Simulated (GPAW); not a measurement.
# GaAs: what the settings do to the optical spectrum

Aim: to see which settings the spectrum of GaAs depends on, and what each costs.

Main program and level: GPAW 26.7.0; DFT, RPBE, plane-wave PAW (GPAW data sets), scalar-relativistic, RPA, optical limit.

## (1) The starting structure

It takes space group F-43m (No. 216, cubic). The conventional cell has a = 5.654 Å, b = 5.654 Å, c = 5.654 Å, α = 90.00°, β = 90.00°, γ = 90.00°. Nearest to As lie 4 Ga at 2.45 Å. Nearest to Ga lie 4 As at 2.45 Å. Farther neighbours are not listed.

Structure file:

```
As Ga
1.0
     0.00000    2.82685    2.82685
     2.82685    0.00000    2.82685
     2.82685    2.82685    0.00000
As Ga
1 1
Direct
  0.75000 0.75000 0.75000
  0.00000 0.00000 0.00000
```

## (2) Ground state

The self-consistent density comes first; it also tells whether there is a gap, which decides the occupations and the need for a Drude term.

This step: DFT, RPBE, plane-wave PAW (GPAW data sets), scalar-relativistic, ground state (GPAW 26.7.0).

gs.py reads:

```python
from ase import Atoms
from ase.dft.bandgap import bandgap
from gpaw import GPAW, PW, FermiDirac

atoms = Atoms(['As', 'Ga'],
              cell=[[0.00000000, 2.82685000, 2.82685000],
                    [2.82685000, 0.00000000, 2.82685000],
                    [2.82685000, 2.82685000, 0.00000000]],
              scaled_positions=[[0.75000000, 0.75000000, 0.75000000],
                                [0.00000000, 0.00000000, 0.00000000]],
              pbc=[True, True, True])
atoms.calc = GPAW(mode=PW(500), xc='RPBE', kpts={'size': (7, 7, 7), 'gamma': True},
                  occupations=FermiDirac(0.05), maxiter=150, txt='gs.txt')
print('energy (eV)', atoms.get_potential_energy())
print('Fermi level (eV)', atoms.calc.get_fermi_level())
print('valence electrons', atoms.calc.get_number_of_electrons())
print('gap (eV)', bandgap(atoms.calc, output=None)[0])
print('direct gap (eV)', bandgap(atoms.calc, direct=True, output=None)[0])
atoms.calc.write('gs.gpw')
```

On the command line:

```
$ OMP_NUM_THREADS=1 python gs.py
```

Numbers of over 12 decimals in the logs are rounded to 6 here.

What it wrote:

```text
__  _  _
 | _ |_)|_||  |
 |__||  | ||/\| - 26.7.0

Versions:
  Python: 3.12.14
  ASE:    3.29.0
  Numpy:  2.5.5
  Scipy:  1.18.1
  Libxc:  7.0.0

Input parameters:
  mode=PW(ecut=500.0),
  kpts=MonkhorstPack(size=(7, 7, 7), gamma=True),
  maxiter=150,
  occupations=Occupations(name='fermi-dirac', width=0.05, fixmagmom=False),
  xc=XC(name='RPBE')

Diagonalizing LCAO Hamiltonian
Converting LCAO to pw mode

[...]
|          1 |         5.031 |     1.999 |
|          2 |         5.031 |     1.999 |
[...]
|          6 |         8.829 |     0.000 |
|          7 |         8.829 |     0.000 |

Gap: 0.709 eV
Transition (v -> c):
  (s=0, k=0, n=3, [0.00, 0.00, 0.00]) -> (s=0, k=0, n=4, [0.00, 0.00, 0.00])
No difference between direct/indirect transitions

--- standard output ---
energy (eV) -7.514760
Fermi level (eV) 5.413318
valence electrons 8.0
gap (eV) 0.708604
direct gap (eV) 0.708604
[key lines of the parts left out:]
Converged in 8 steps
Free energy:      -7.514764
dipole moment: (-10.915451, -10.915451, -10.915451)  # |e|*Ang
```

It took 5.5 s on 1 thread of Arm Neoverse V1, shared host; peak memory 0.13 GiB.

Read-outs, printed or worked out from the files:

```
energy                 : -7.515 eV
Fermi energy           : 5.413 eV
gap on the k-mesh      : 0.7086 eV
direct gap on the mesh : 0.7086 eV
electrons              : 8
```

There is a gap, 0.71 eV on this mesh (points off the mesh can give less), so no carriers' term is needed.

## (3) Bands for the response

The response needs many more empty bands than the density does.

This step: DFT, RPBE, plane-wave PAW (GPAW data sets), scalar-relativistic, bands at fixed density (GPAW 26.7.0).

nscf.py reads:

```python
from ase.dft.bandgap import bandgap
from gpaw import GPAW, FermiDirac

calc = GPAW('gs.gpw').fixed_density(kpts={'size': (16, 16, 16), 'gamma': True}, nbands=34, convergence={'bands': 28},
                                    occupations=FermiDirac(0.001), txt='nscf.txt')
print('gap (eV)', bandgap(calc, output=None)[0])
print('direct gap (eV)', bandgap(calc, direct=True, output=None)[0])
print('top band over the Fermi level (eV)', min(calc.get_eigenvalues(kpt=k)[27] for k in range(len(calc.get_ibz_k_points()))) - calc.get_fermi_level())
calc.write('full.gpw', mode='all')
```

On the command line:

```
$ OMP_NUM_THREADS=1 python nscf.py
```

What it wrote:

```text
Diagonalizing LCAO Hamiltonian
Converting LCAO to pw mode
convergence criteria:
- Maximum integral of absolute [eigenst]ate change: 4e-08 eV^2 / valence electron
maximum number of iterations: 150

SCF iterations
|iter     |      energy | eigst |  dens |
|iter:   1||             | +3.56 |       |
|iter:   2||             | +1.83 |       |
|iter:   3||             | -0.20 |       |
[...]
|iter:   7||             | -5.93 |       |
|iter:   8||             | -6.94 |       |
|iter:   9||             | -7.53c|       |
SCF steps: 9
  __  _  _
 | _ |_)|_||  |
 |__||  | ||/\| - 26.7.0

Versions:
  Python: 3.12.14
  ASE:    3.29.0
  Numpy:  2.5.5
  Scipy:  1.18.1
  Libxc:  7.0.0

Input parameters:
  mode=PW(ecut=500.0),
  convergence={'bands': 28},
  gpts=array([21, 21, 21]),
  kpts=MonkhorstPack(size=(16, 16, 16), gamma=True),
  maxiter=150,
  nbands=34,
  occupations=Occupations(name='fermi-dirac', width=0.001, fixmagmom=False),
  parallel={},
  xc=XC(name='RPBE')

--- standard output ---
gap (eV) 0.708604
direct gap (eV) 0.708604
top band over the Fermi level (eV) 27.890855
```

It took 1.9 min on 1 thread; peak memory 0.26 GiB.

## (4) Dielectric function, RPA

Local fields let the induced charge screen the field inside the cell, which as a rule lowers ε, most along directions where the density is uneven.

This step: DFT, RPBE, plane-wave PAW (GPAW data sets), scalar-relativistic, RPA, optical limit (GPAW 26.7.0).

df.py reads:

```python
from gpaw.response.df import DielectricFunction

df = DielectricFunction('full.gpw', frequencies={'type': 'nonlinear', 'domega0': 0.03, 'omega2': 8},
                        ecut=50,
                        eta=0.1,
                        nbands=28,
                        txt='df.txt')
for direction in ['x']:
    df.get_dielectric_function(xc='RPA', direction=direction, filename=f'df_{direction}.csv')
```

On the command line:

```
$ OMP_NUM_THREADS=1 python df.py
```

What it wrote:

```text
Using integrator: PointIntegrator
NonLinearFrequencyDescriptor(from 0.000 to 46.201 eV, 455 points)
Nonperiodic BCs:  [False False False]
Using integrator: PointIntegrator
NonLinearFrequencyDescriptor(from 0.000 to 46.201 eV, 455 points)
Nonperiodic BCs:  [False False False]

Calculating chi0 body with:
    Ground state adapter containing:
    Number of spins: 1
    Number of kpoints: 4096
    Number of irreducible kpoints: 145
    Number of completely occupied states: 4
    Number of partially occupied states: 4

    Linear response parametrization:
    q_c: [0.0, 0.0, 0.0]
[...]
Calculating chi0 optical extensions with:
    Ground state adapter containing:
    Number of spins: 1
    Number of kpoints: 4096
    Number of irreducible kpoints: 145
    Number of completely occupied states: 4
    Number of partially occupied states: 4

    Linear response parametrization:
    Number of frequency points: 455
    Planewave cutoff: 50.0
    Number of bands: 28
    Number of planewaves: 27
    Broadening (eta): 0.1
Integrating chi0 head and wings.

Symmetries of q_c:
    Direct symmetries (Uq -> q): 24
    Indirect symmetries (TUq -> q): 24
In total 48 allowed symmetries.

145 groups of equivalent kpoints. 96.4599609375% reduction.

Integral kind: spectral function wings
```

Elapsed: 12 s, on 1 thread; peak memory 0.22 GiB.

This step gave:

```
electronic dielectric constant ε∞, mean over x, y and z (by symmetry where fewer were run) : 12.44
centre of weight of the strongest loss peak in the window                                  : 16.43 eV
```

The Im ε, E ∥ x has structure finer than the step of the table below, so its rows give means over 1 eV, whole bins alone (the curve runs from 0 to 27.8 eV). Peaks (eV: height): 2.3: 12.7, 4.3: 23.7, 4.7: 19.9, 5.8: 10.4.

Sum at mesh points, not converged in k; values under the direct gap are tails of Lorentzian lines. Table of Im ε, E ∥ x by photon energy; means over each step:

```csv
photon energy (eV),"Im ε, E ∥ x"
1,1.67
2,6.20
3,11.1
4,15.5
5,12.1
6,7.78
7,4.07
8,2.32
9,2.02
10,1.44
11,1.06
12,0.715
13,0.508
14,0.426
15,0.360
16,0.325
17,0.281
18,0.252
19,0.200
20,0.162
21,0.140
22,0.129
23,0.121
24,0.115
25,0.121
26,0.107
27,0.0982
```

## (5) Tetrahedron sum

Another way to do the sum over the zone.

df.py: that of step 4 with these lines changed.

```diff
@@ -6,2 +6,3 @@
                         nbands=28,
+                        integrationmode='tetrahedron integration',
                         txt='df.txt')
```

On the command line:

```
$ OMP_NUM_THREADS=1 python df.py
```

What it wrote:

```text
Using integrator: TetrahedronIntegrator
NonLinearFrequencyDescriptor(from 0.000 to 46.201 eV, 455 points)
Nonperiodic BCs:  [False False False]
Using integrator: TetrahedronIntegrator
NonLinearFrequencyDescriptor(from 0.000 to 46.201 eV, 455 points)
Nonperiodic BCs:  [False False False]

Calculating chi0 body with:
    Ground state adapter containing:
    Number of spins: 1
    Number of kpoints: 4096
    Number of irreducible kpoints: 145
    Number of completely occupied states: 4
    Number of partially occupied states: 4

    Linear response parametrization:
[...]
Calculating chi0 optical extensions with:
    Ground state adapter containing:
    Number of spins: 1
    Number of kpoints: 4096
    Number of irreducible kpoints: 145
    Number of completely occupied states: 4
    Number of partially occupied states: 4

    Linear response parametrization:
    Number of frequency points: 455
    Planewave cutoff: 50.0
    Number of bands: 28
    Number of planewaves: 27
    Broadening (eta): 0.1
Integrating chi0 head and wings.

Symmetries of q_c:
    Direct symmetries (Uq -> q): 24
    Indirect symmetries (TUq -> q): 24
In total 48 allowed symmetries.

145 groups of equivalent kpoints. 96.4599609375% reduction.
```

Elapsed: 16 s, on 1 thread; peak memory 0.23 GiB.

This step gave:

```
electronic dielectric constant ε∞, mean over x, y and z (by symmetry where fewer were run) : 12.14
centre of weight of the strongest loss peak in the window                                  : 16.67 eV
```

The tetrahedron sum gives smoother curves; where it departs from the point sum, at least one of the two isn't converged on this mesh.

The Im ε has structure finer than the step of the table below, so its rows give means over 1 eV, whole bins alone (the curve runs from 0 to 27.8 eV). Peaks (eV: height): base run 2.3: 12.7, 4.3: 23.7, 4.7: 19.9, 5.8: 10.4; tetrahedron sum 4.4: 22.1.

The runs together. Im ε against photon energy; means over each step:

| photon energy (eV) | base run | tetrahedron sum |
| --- | --- | --- |
| 1 | 1.67 | 1.41 |
| 2 | 6.20 | 5.40 |
| 3 | 11.1 | 12.1 |
| 4 | 15.5 | 15.6 |
| 5 | 12.1 | 13.0 |
| 6 | 7.78 | 7.56 |
| 7 | 4.07 | 4.29 |
| 8 | 2.32 | 2.47 |
| 9 | 2.02 | 2.01 |
| 10 | 1.44 | 1.46 |
| 11 | 1.06 | 1.10 |
| 12 | 0.715 | 0.732 |
| 13 | 0.508 | 0.507 |
| 14 | 0.426 | 0.437 |
| 15 | 0.360 | 0.364 |
| 16 | 0.325 | 0.323 |
| 17 | 0.281 | 0.296 |
| 18 | 0.252 | 0.250 |
| 19 | 0.200 | 0.196 |
| 20 | 0.162 | 0.162 |
| 21 | 0.140 | 0.141 |
| 22 | 0.129 | 0.130 |
| 23 | 0.121 | 0.122 |
| 24 | 0.115 | 0.113 |
| 25 | 0.121 | 0.124 |
| 26 | 0.107 | 0.107 |
| 27 | 0.0982 | 0.100 |

ε∞ goes from 12.4 to 12.1 and the centre of weight of the strongest loss peak goes from 16.4 to 16.7 eV, at about the same cost with the bands' step included (this step alone took 16 s, against 12 s).

## (6) Long-range kernel, α = 0.2 with scissors of 0.5 eV

A model kernel that shifts strength to the edge, as excitons do.

This step: DFT, RPBE, plane-wave PAW (GPAW data sets), scalar-relativistic, linear-response TDDFT with the long-range kernel, α = 0.2, optical limit (GPAW 26.7.0).

df.py reads:

```python
from gpaw.response.df import DielectricFunction

df = DielectricFunction('full.gpw', frequencies={'type': 'nonlinear', 'domega0': 0.03, 'omega2': 8},
                        ecut=50,
                        eta=0.1,
                        nbands=28,
                        eshift=0.5,
                        txt='df.txt')
for direction in ['x']:
    df.get_dielectric_function(xc='LR0.2', direction=direction, filename=f'df_{direction}.csv')
```

On the command line:

```
$ OMP_NUM_THREADS=1 python df.py
```

What it wrote:

```text
Using integrator: PointIntegrator
NonLinearFrequencyDescriptor(from 0.000 to 46.201 eV, 455 points)
Nonperiodic BCs:  [False False False]
Using integrator: PointIntegrator
NonLinearFrequencyDescriptor(from 0.000 to 46.201 eV, 455 points)
Nonperiodic BCs:  [False False False]

Calculating chi0 body with:
    Ground state adapter containing:
    Number of spins: 1
    Number of kpoints: 4096
    Number of irreducible kpoints: 145
    Number of completely occupied states: 4
    Number of partially occupied states: 4

    Linear response parametrization:
    q_c: [0.0, 0.0, 0.0]
[...]
Calculating chi0 optical extensions with:
    Ground state adapter containing:
    Number of spins: 1
    Number of kpoints: 4096
    Number of irreducible kpoints: 145
    Number of completely occupied states: 4
    Number of partially occupied states: 4

    Linear response parametrization:
    Number of frequency points: 455
    Planewave cutoff: 50.0
    Number of bands: 28
    Number of planewaves: 27
    Broadening (eta): 0.1
Integrating chi0 head and wings.

Symmetries of q_c:
    Direct symmetries (Uq -> q): 24
    Indirect symmetries (TUq -> q): 24
In total 48 allowed symmetries.

145 groups of equivalent kpoints. 96.4599609375% reduction.

Integral kind: spectral function wings
```

The job ended after 12 s (1 thread; peak memory 0.22 GiB).

Read-outs, printed or worked out from the files:

| Quantity | Value |
| --- | --- |
| electronic dielectric constant ε∞, mean over x, y and z (by symmetry where fewer were run) | 12.65 |
| centre of weight of the strongest loss peak in the window | 17.25 eV |

The Im ε has structure finer than the step of the table below, so its rows give means over 1 eV, whole bins alone (the curve runs from 0 to 27.8 eV). Peaks (eV: height): base run 2.3: 12.7, 4.3: 23.7, 4.7: 19.9, 5.8: 10.4; long-range kernel, α = 0.2 with scissors of 0.5 eV 2.7: 20.3, 4.7: 24.6, 6.3: 9.01.

The runs together. Table of Im ε by photon energy; means over each step:

```csv
photon energy (eV),base run,"long-range kernel, α = 0.2 with scissors of 0.5 eV"
1,1.67,1.30
2,6.20,4.03
3,11.1,15.1
4,15.5,14.2
5,12.1,17.0
6,7.78,7.38
7,4.07,4.43
8,2.32,2.82
9,2.02,1.99
10,1.44,1.54
11,1.06,1.16
12,0.715,0.859
13,0.508,0.566
14,0.426,0.450
15,0.360,0.385
16,0.325,0.324
17,0.281,0.301
18,0.252,0.276
19,0.200,0.212
20,0.162,0.178
21,0.140,0.154
22,0.129,0.131
23,0.121,0.127
24,0.115,0.114
25,0.121,0.119
26,0.107,0.116
27,0.0982,0.103
```

ε∞ goes from 12.4 to 12.6 and the centre of weight of the strongest loss peak goes from 16.4 to 17.3 eV, at about the same cost with the bands' step included (this step alone took 12 s, against 12 s). Kernel and scissors change together here, so their effects are mixed.

## (7) Fewer bands

The geometry of step 4 again, with the band count changed.

How many empty bands does the window need?

This step: DFT, RPBE, plane-wave PAW (GPAW data sets), scalar-relativistic, RPA, optical limit (GPAW 26.7.0).

df.py reads:

```python
from gpaw.response.df import DielectricFunction

df = DielectricFunction('full.gpw', frequencies={'type': 'nonlinear', 'domega0': 0.03, 'omega2': 8},
                        ecut=50,
                        eta=0.1,
                        nbands=12,
                        txt='df.txt')
for direction in ['x']:
    df.get_dielectric_function(xc='RPA', direction=direction, filename=f'df_{direction}.csv')
```

On the command line:

```
$ OMP_NUM_THREADS=1 python df.py
```

What it wrote:

```text
Using integrator: PointIntegrator
NonLinearFrequencyDescriptor(from 0.000 to 28.548 eV, 385 points)
Nonperiodic BCs:  [False False False]
Using integrator: PointIntegrator
NonLinearFrequencyDescriptor(from 0.000 to 28.548 eV, 385 points)
Nonperiodic BCs:  [False False False]

Calculating chi0 body with:
    Ground state adapter containing:
    Number of spins: 1
    Number of kpoints: 4096
    Number of irreducible kpoints: 145
    Number of completely occupied states: 4
    Number of partially occupied states: 4

    Linear response parametrization:
    q_c: [0.0, 0.0, 0.0]
[...]
Calculating chi0 optical extensions with:
    Ground state adapter containing:
    Number of spins: 1
    Number of kpoints: 4096
    Number of irreducible kpoints: 145
    Number of completely occupied states: 4
    Number of partially occupied states: 4

    Linear response parametrization:
    Number of frequency points: 385
    Planewave cutoff: 50.0
    Number of bands: 12
    Number of planewaves: 27
    Broadening (eta): 0.1
Integrating chi0 head and wings.

Symmetries of q_c:
    Direct symmetries (Uq -> q): 24
    Indirect symmetries (TUq -> q): 24
In total 48 allowed symmetries.

145 groups of equivalent kpoints. 96.4599609375% reduction.

Integral kind: spectral function wings
```

Wall time 7.2 s (1 thread); peak memory 0.22 GiB.

Read-outs, printed or worked out from the files:

| Quantity | Value |
| --- | --- |
| electronic dielectric constant ε∞, mean over x, y and z (by symmetry where fewer were run) | 12.40 |

The runs together. Im ε against photon energy; read off at these points:

```csv
photon energy (eV),base run,fewer bands
0.0,0,0
1.0,0.737,0.736
2.0,4.41,4.40
2.3,12.3,12.3
2.8,12.6,12.6
3.0,11.3,11.3
4.0,15.5,15.2
4.3,23.5,23.2
4.7,19.9,19.7
5.0,10.8,10.8
5.8,10.3,10.1
6.0,8.23,8.23
7.0,4.19,4.19
8.0,2.02,2.05
9.0,2.05,2.11
10.0,1.44,1.51
11.0,0.990,1.06
12.0,0.696,0.764
13.0,0.481,-
14.0,0.405,-
15.0,0.348,-
16.0,0.335,-
17.0,0.248,-
18.0,0.251,-
19.0,0.206,-
20.0,0.162,-
21.0,0.140,-
22.0,0.125,-
23.0,0.118,-
24.0,0.112,-
25.0,0.119,-
26.0,0.103,-
27.0,0.0952,-
```

ε∞ stays at 12.4, at about the same cost with the bands' step included (this step alone took 7.2 s, against 12 s).

The most distinct maxima of the Im ε (base run) lie at 2.3, 4.3, 4.7 and 5.8 eV, the highest at 4.29 eV. 

## (8) ALDA kernel

The adiabatic LDA kernel adds short-range exchange and correlation to the response; in crystals it binds no excitons.

This step: DFT, RPBE, plane-wave PAW (GPAW data sets), scalar-relativistic, linear-response TDDFT with the ALDA kernel, optical limit (GPAW 26.7.0).

df.py reads:

```python
from gpaw.response.df import DielectricFunction

df = DielectricFunction('full.gpw', frequencies={'type': 'nonlinear', 'domega0': 0.03, 'omega2': 8},
                        ecut=50,
                        eta=0.1,
                        nbands=28,
                        txt='df.txt')
for direction in ['x']:
    df.get_dielectric_function(xc='ALDA', direction=direction, filename=f'df_{direction}.csv')
```

On the command line:

```
$ OMP_NUM_THREADS=1 python df.py
```

What it wrote:

```text
Using integrator: PointIntegrator
NonLinearFrequencyDescriptor(from 0.000 to 46.201 eV, 455 points)
Nonperiodic BCs:  [False False False]
Using integrator: PointIntegrator
NonLinearFrequencyDescriptor(from 0.000 to 46.201 eV, 455 points)
Nonperiodic BCs:  [False False False]

Calculating chi0 body with:
    Ground state adapter containing:
    Number of spins: 1
    Number of kpoints: 4096
    Number of irreducible kpoints: 145
    Number of completely occupied states: 4
    Number of partially occupied states: 4

    Linear response parametrization:
    q_c: [0.0, 0.0, 0.0]
[...]
Calculating chi0 optical extensions with:
    Ground state adapter containing:
    Number of spins: 1
    Number of kpoints: 4096
    Number of irreducible kpoints: 145
    Number of completely occupied states: 4
    Number of partially occupied states: 4

    Linear response parametrization:
    Number of frequency points: 455
    Planewave cutoff: 50.0
    Number of bands: 28
    Number of planewaves: 27
    Broadening (eta): 0.1
Integrating chi0 head and wings.

Symmetries of q_c:
    Direct symmetries (Uq -> q): 24
    Indirect symmetries (TUq -> q): 24
In total 48 allowed symmetries.

145 groups of equivalent kpoints. 96.4599609375% reduction.

Integral kind: spectral function wings
```

Wall time 16 s (1 thread); peak memory 0.43 GiB.

This step gave:

- electronic dielectric constant ε∞, mean over x, y and z (by symmetry where fewer were run): 13.26
- centre of weight of the strongest loss peak in the window: 16.63 eV

The Im ε has structure finer than the step of the table below, so its rows give means over 1 eV, whole bins alone (the curve runs from 0 to 27.8 eV). Peaks (eV: height): base run 2.3: 12.7, 4.3: 23.7, 4.7: 19.9, 5.8: 10.4; ALDA kernel 2.8: 14.3, 4.2: 25.9, 5.8: 10.3.

The runs together. The Im ε by photon energy; means over each step:

```csv
photon energy (eV),base run,ALDA kernel
1,1.67,1.76
2,6.20,6.91
3,11.1,12.5
4,15.5,17.6
5,12.1,11.9
6,7.78,7.59
7,4.07,3.94
8,2.32,2.25
9,2.02,1.96
10,1.44,1.39
11,1.06,1.000
12,0.715,0.651
13,0.508,0.480
14,0.426,0.419
15,0.360,0.352
16,0.325,0.322
17,0.281,0.274
18,0.252,0.230
19,0.200,0.181
20,0.162,0.148
21,0.140,0.129
22,0.129,0.122
23,0.121,0.112
24,0.115,0.109
25,0.121,0.110
26,0.107,0.0883
27,0.0982,0.0808
```

ε∞ goes from 12.4 to 13.3 and the centre of weight of the strongest loss peak goes from 16.4 to 16.6 eV, at about the same cost with the bands' step included (this step alone took 16 s, against 12 s).

[end of part 1 of 2]

[Machine, clock and banner lines and Python warnings are left out of the logs.]

[Logs are printed without paths, hosts, clocks, repeated set-up lines and the standing remarks that a program may print on its own settings, such as how far it seeks lower states.]

[Hosts, paths, dates, database ids (printed as entryN), source tags and the programs' standing remarks are cut or masked in the printed files.]
